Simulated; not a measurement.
# Magnetic state of EuSi3Ni from several starts, part 2 of 2

A self-consistent run ends on one state, which hangs on the start. Several orders of EuSi3Ni are therefore started and their energies compared.

Plane-wave spin-polarised DFT; first run at LDA with U = 6 eV on Eu f; each input names its own settings.

So far, largest site moment (μB): step 2 (run 1 (ferro ++)) 6.81; step 3 (run 2 (ferri +−)) 6.81; step 5 (order 4, typed as antiferro q=(1/2,1/2,1/2) +−+−) 6.82.

In doubt: couplings from runs with rigid moments are approximate, which bears on exchange couplings and what follows from them.

### Step 6. Order 5, typed as antiferro q=(0,0,1/2) +−+−

Level of this step: LDA with U = 6 eV on Eu f; plane-wave spin-polarised DFT, collinear, default PAW files, self-consistent single point.

A self-consistent run from these starting moments shows which magnetic state they lead to.

The cell is doubled to 10 atoms to hold this order.

This run holds the same structure in another cell (a 11.216 → 5.608 Å, b 9.575 → 5.608 Å, c 4.129 → 11.216 Å, α 90.0 → 136.8°, β 68.4 → 136.8°, γ 31.4 → 62.8°).

Input file input.yaml:

```yaml
crystal:
  lattice:
    - [-2.06472071, 2.06472071, 4.78771846]
    - [2.06472071, -2.06472071, 4.78771846]
    - [4.12944142, 4.12944142, -9.57543692]
  atoms:
    - { symbol: Eu, position: [0.98565035, 0.98565035, 0.0], spin: 7.0 }
    - { symbol: Eu, position: [0.98565035, 0.98565035, 0.5], spin: -7.0 }
    - { symbol: Si, position: [0.74090589, 0.24090589, 0.25] }
    - { symbol: Si, position: [0.74090589, 0.24090589, 0.75] }
    - { symbol: Si, position: [0.24090589, 0.74090589, 0.25] }
    - { symbol: Si, position: [0.24090589, 0.74090589, 0.75] }
    - { symbol: Si, position: [0.39658321, 0.39658321, 0.0] }
    - { symbol: Si, position: [0.39658321, 0.39658321, 0.5] }
    - { symbol: Ni, position: [0.63595466, 0.63595466, 0.0], spin: 1.0 }
    - { symbol: Ni, position: [0.63595466, 0.63595466, 0.5], spin: -1.0 }
magnetization:
  spin_polarized: true
kpoints:
  mp_grid: { grid: [12, 12, 6] }
hamiltonian:
  xc: lda
  hubbard:
    sites: [{ species: Eu, l: f, u_eff: 6.0 }]
    projectors: ortho-atomic
scf:
  occupations: { method: fermi_dirac, width: 0.1 }
checkpoint:
  write: ground.run
  compress: false
  write_wavefunctions: false
  write_every: 100000
```

Command:

```bash
dft run input.yaml --threads 4 --pin off --max-ram 8192MiB --backend cpu --events-out ev --progress --plain --runs-dir out
```

Numbers of over 12 decimals in the logs are rounded to 6 here.

Output:

```text
[...]
Crystal: 10 atoms, lattice volume = 163.283 Å³
Basis set: ecut = 420 eV, 3239 PW (Γ)
Bands: 69, of which v1, the nominal top of the filled ones, is band 47 counted from 1 (46 counted from 0)
Symmetry: 4 space group operations
[...]
k-points: 154 of 864 (time reversal used)
[...]
Starting moments: Σ|m| = 2 μB on 2 of 10 sites
[...]
Free energy (F): -32335.676767 eV
[...]
Internal energy: -32335.567808 eV  (E = F + TS)
E sigma→0 (E₀):  -32335.622288 eV
Entropy (-TS):   -0.108959 eV (-10.896 meV/atom)
Fermi energy:    12.379357 eV
[...]
Occupation matrices written to <dir>
[key lines of the parts left out:]
SCF converged after 23 iterations (12 of them in the search for the orbital order of the open f shells)
Magnetization: 0.0000 μB (47.0000 up, 47.0000 down)
```

Run time: 5.5 min. Hardware: 4 threads of Arm Neoverse V1, shared host; peak memory 3.2 GiB.

The run ends antiferromagnetic, with moments up to 6.82 μB; some typed moments fell under 0.15 μB, 0.924 meV an atom above the first run in free energy.

### Step 7. Run 6 (antiferro q=(0,1/2,0) +−−+)

The cell is doubled to 10 atoms to hold this order.

This run holds the same structure in another cell (b 5.608 → 11.216 Å, c 11.216 → 5.608 Å).

input.yaml, the sections that differ from step 6:

```yaml
crystal:
  lattice:
    - [-2.06472071, 2.06472071, 4.78771846]
    - [4.12944142, -4.12944142, 9.57543692]
    - [2.06472071, 2.06472071, -4.78771846]
  atoms:
    - { symbol: Eu, position: [0.98565035, 0.492825175, 0.0], spin: 7.0 }
    - { symbol: Eu, position: [0.98565035, 0.992825175, 0.0], spin: -7.0 }
    - { symbol: Si, position: [0.74090589, 0.120452945, 0.5] }
    - { symbol: Si, position: [0.74090589, 0.620452945, 0.5] }
    - { symbol: Si, position: [0.24090589, 0.370452945, 0.5] }
    - { symbol: Si, position: [0.24090589, 0.870452945, 0.5] }
    - { symbol: Si, position: [0.39658321, 0.198291605, 0.0] }
    - { symbol: Si, position: [0.39658321, 0.698291605, 0.0] }
    - { symbol: Ni, position: [0.63595466, 0.31797733, 0.0], spin: -1.0 }
    - { symbol: Ni, position: [0.63595466, 0.81797733, 0.0], spin: 1.0 }
kpoints:
  mp_grid: { grid: [12, 6, 12] }
# magnetization, hamiltonian, scf, checkpoint: as in step 6
```

Output:

```text
Engine: dft, aarch64-unknown-linux-gnu
Pseudopotentials: kind: paw
Pseudopotential: Eu, paw, valence charge 17, recommended cutoff 420 eV (normal), Eu.paw
Pseudopotential: Si, paw, valence charge 4, recommended cutoff 420 eV (normal), Si.paw
Pseudopotential: Ni, paw, valence charge 18, recommended cutoff 420 eV (normal), Ni.paw
Functional definition: SPW92
  exchange = slater_x
  correlation = pw_c
Crystal: 10 atoms, lattice volume = 163.283 Å³
Basis set: ecut = 420 eV, 3225 PW (Γ)
[...]
SCF iter  11: F=—  HF=-32335.678594 eV  |F-HF|=—  |Δ(HF+E_count)|=   6.83e-5  Δρ=2.80e-4 (↑2.78e-4 ↓2.80e-4)  dr2=3.38e-4  dr2_m=3.81e-5  M=0.000 μB ∫|m|=14.166 μB  β_m=0.74  ethr=2.37e-6  ⟨swp⟩=2.8  Hψ=55387  notcnv=0
SCF iter  12: F=—  HF=-32335.678879 eV  |F-HF|=—  |Δ(HF+E_count)|=   2.85e-4  Δρ=1.25e-4 (↑1.25e-4 ↓1.17e-4)  dr2=6.21e-5  dr2_m=1.03e-5  M=-0.000 μB ∫|m|=14.165 μB  β_m=0.83  ethr=3.60e-7  ⟨swp⟩=2.0  Hψ=51381  notcnv=0
Initial density: handed on by an earlier stage of this run
Starting moments: Σ|m| = 2 μB on 2 of 10 sites; this step starts from the density that it was given
```

It took 6.5 min on 4 threads; peak memory 4.6 GiB.

Residual by cycle:

cycle, log10 residual and a bar from the least value:
```
        1        1.1 ##############################
        2        0.5 ##########################
        3        0.6 ###########################
        4       -0.3 ######################
        5       -0.8 ###################
        6       -2.5 ##########
        7       -1.7 ##############
        8       -2.2 ###########
        9       -2.0 ############
       10       -2.7 #########
       11       -3.5 ####
       12       -4.2
```

The run was cut off at its time limit.

After 12 cycles the residual stands at 6.2e-5.

### Step 8. Ranking

Lowest of the starts tried; no proof of the ground state; magnetic atoms are those with over 0.25 μB in the lowest state with moments; «order kept» is no where a typed moment turned over or fell under 0.15 μB. Ranking, by row:

```tsv
typed order	final state	order kept	energy over the lowest (meV an atom)	energy (meV a magnetic atom)	largest moment (μB)	net moment (μB a cell)	atoms
ferri +-	ferromagnetic	no	0	0	6.814	6.904	5
ferro ++	ferromagnetic	no	0	0	6.814	6.904	5
antiferro q=(1/2,1/2,1/2) +-+-	antiferromagnetic	no	0.094	0.47	6.819	0	10
antiferro q=(0,0,1/2) +-+-	antiferromagnetic	no	0.924	4.618	6.818	0	10
```

### Step 9. Summary of results

* lowest state found: ferromagnetic (typed ferri +−)
* largest site moment in that state: 6.81 μB
* net moment a cell in that state: 6.9 μB
* next state: antiferromagnetic, 0.470 meV a magnetic atom higher

In words: Of the runs that finished, the ferromagnetic state from the start «ferri +−» lies lowest, with moments up to 6.81 μB, 0.47 meV a magnetic atom below the next, an antiferromagnetic state. The two lowest states lie so close that the mesh, the functional or spin–orbit coupling could swap them. A coupling run on the lowest state with moments reads a negative rotation (-0.30 meV a cell at q = (0.07, -0.07, 0.07) of its cell, a point of a coarse mesh), so another order, collinear or not, may lie lower; for orders in the ranking the self-consistent energies outweigh this reading. Not in the ranking, since the run did not finish: «antiferro q=(0,1/2,0) +−+−» and «antiferro q=(0,1/2,0) +−−+».

**Limits.** Only free energies at a smearing of 0.1 eV are compared; with states at the Fermi level the differences shift at zero width. Only 3 distinct end states were reached, which is no proof of the ground state: further patterns and wavevectors are not in the ranking. The cell is a computed entry of a database, at its computed volume; whether it is the phase that this substance takes at low temperature was not checked, so the results belong to this structure alone. The 4f shell is half filled, so it carries no orbital moment to first order.

[Logs and program files are shortened in this print: banners, set-up blocks, solver, clock and traceback lines can be left out without a mark of their own.]

[Logs are printed without paths, hosts, clocks, repeated set-up lines and the standing remarks that a program may print on its own settings, such as how far it seeks lower states.]

[Hosts, paths, dates, database ids (printed as entryN), source tags and the programs' standing remarks are cut or masked in the printed files.]

[Where a cell is said to come from a database of computed structures, the database is the Materials Project.]
